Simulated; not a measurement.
Records of electronic-structure calculations.

## How settings change the result for liquid K2CO3 at 1190 K (108 atoms)

The cell holds 108 atoms: 18 C, 54 O and 36 K. Cell: a = 12.955 Å, b = 12.955 Å, c = 12.955 Å, α = 90.0°, β = 90.0°, γ = 90.0°. 36 K+, 18 CO3 2- placed at random, at 1.9 g/cm^3; overlaps pushed apart, then 10 ps at 1590 K with harmonic planar carbonate ions with charges +1 on C and -1 on O; Joung-Cheatham ions (J. Phys. Chem. B 112, 9020 (2008)); charges of ions scaled by 0.8. Snapshot after 20 ps at 1190 K and fixed volume. The density is a measured one.

- method: Kohn-Sham DFT, PBE, PAW (set soft_2), plane waves (and 2 further levels or steps)
- program: unnamed code
- settings of one run: cutoff 420 eV, 1×1×1 k-mesh, fixed occupations, threads 4, repeats 1×1×1
- cost: 6 runs, 11 min in all on 4 threads of Arm Neoverse V2, shared host (the runs of this entry)
- notes: One k-point samples the zone, so gaps and level spacings can miss the band edges. The program’s warnings: xc potential rough in thin density. In the reference run: filled and empty levels are parted by 1.32 eV (at Γ alone); a semilocal functional tends to put such gaps too low. In a disordered cell it changes from sample to sample and from frame to frame. The pressure of 3.9 GPa is that of one thermal frame, in which the classical model’s bond lengths enter as well as the volume, without the kinetic term. Only the Γ point is sampled, in a cell whose shortest periodic width is 13 Å.
- free energy per atom: -838.3959 eV/atom
- pressure: 3.88 GPa
- r.m.s. force component: 2.456 eV/Å
- spacing of highest filled and lowest empty level: 1.318 eV
- wall time of the 6 DFT runs: 11 min

No finished run tests a higher cutoff or a denser k-mesh on its own, so convergence there is open. Of the numerical variants, basis.xc_grid = 3 and scf.convergence.dr2_threshold = 1e-08 (3.0e-4 %) stays within 1 % of the reference. Among the changes of functional, dispersion, potentials or spin set against this reference, functional r2SCAN (500 eV) moves the forces most, by 233 meV/Å r.m.s. (9.5 %).

[Hosts, paths, dates, database ids (printed as entryN), source tags and the programs' standing remarks are cut or masked in the printed files.]
